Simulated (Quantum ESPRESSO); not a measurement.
# MgO (Periclase): electronic free energy of the static lattice less the lowest against volume, fitted and tested on a withheld row

The database entry behind the starting cell differs from later determinations by our own check (about 0.1 % long), so it need not match the best structure at ambient conditions.

System: MgO (Periclase), 1 Mg and 1 O in the cell, space group Fm-3m. From the study “MgO (Periclase): phonon deformation potentials, worked out”.

Method: DFT PBEsol, scalar-relativistic, plane waves, GBRV ultrasoft pseudopotentials (Quantum ESPRESSO 7.5). Settings shared by all rows: cutoff 55 Ry, 12×12×12 k-mesh, fixed occupations, SCF threshold 1.00e-12 Ry.

Each row is one run; the cell is scaled evenly and the fractional positions agree within 0.0002.

Computed values, one withheld (times on 4 MPI ranks of Intel Xeon Platinum 8488C (Sapphire Rapids), shared host):

```tsv
volume (Å³/atom)	electronic free energy of the static lattice less the lowest (meV/atom)	time
8.8027	18.71	4.9 s
9.0836	?	4.8 s
9.3646	0.00	4.8 s
9.6455	3.82	4.8 s
9.9264	14.77	5.2 s
```

Fit the rows given and predict the electronic free energy of the static lattice less the lowest at volume = 9.0836 Å³/atom.

**Law.** Energy against volume follows the Birch–Murnaghan form, which is a polynomial in the Eulerian strain: second order (which fixes B′ at 4), a parabola in t = (V/9.3646)^(−2/3) − 1. In symbols, E = c0 + c1 t + c2 t², with electronic free energy of the static lattice less the lowest in meV/atom.

**Fit.** Least squares on 4 rows gives c0 = 0.0071973, c1 = 7.3901 and c2 = 10368.7.

```tsv
volume (Å³/atom)	t	computed	fit	computed − fit
8.8027	0.042115	18.71	18.709	0.001
9.3646	0	0.00	0.007	-0.007
9.6455	-0.01951	3.82	3.810	0.010
9.9264	-0.038096	14.77	14.774	-0.004
```

The slope vanishes at t = -3.56e-4, so the minimum lies at V = 9.3646 × (1 + t)^(−3/2) = 9.37 Å³/atom. There B = V d²E/dV² = (4/9)(1 + t)² (d²E/dt²) / V = 157 GPa.

**Prediction.** At volume = 9.0836 Å³/atom, t = 0.020518, so the law predicts 4.524 meV/atom. The computed value is 4.51 meV/atom, 0.014 below the prediction. The row lies between fitted rows, so this is an interpolation.

[Host names and launcher messages were left out of these logs when they were recorded.]

[Logs are printed without paths, hosts, clocks, repeated set-up lines and the standing remarks that a program may print on its own settings, such as how far it seeks lower states.]

[Hosts, paths, dates, database ids (printed as entryN), source tags and the programs' standing remarks are cut or masked in the printed files.]
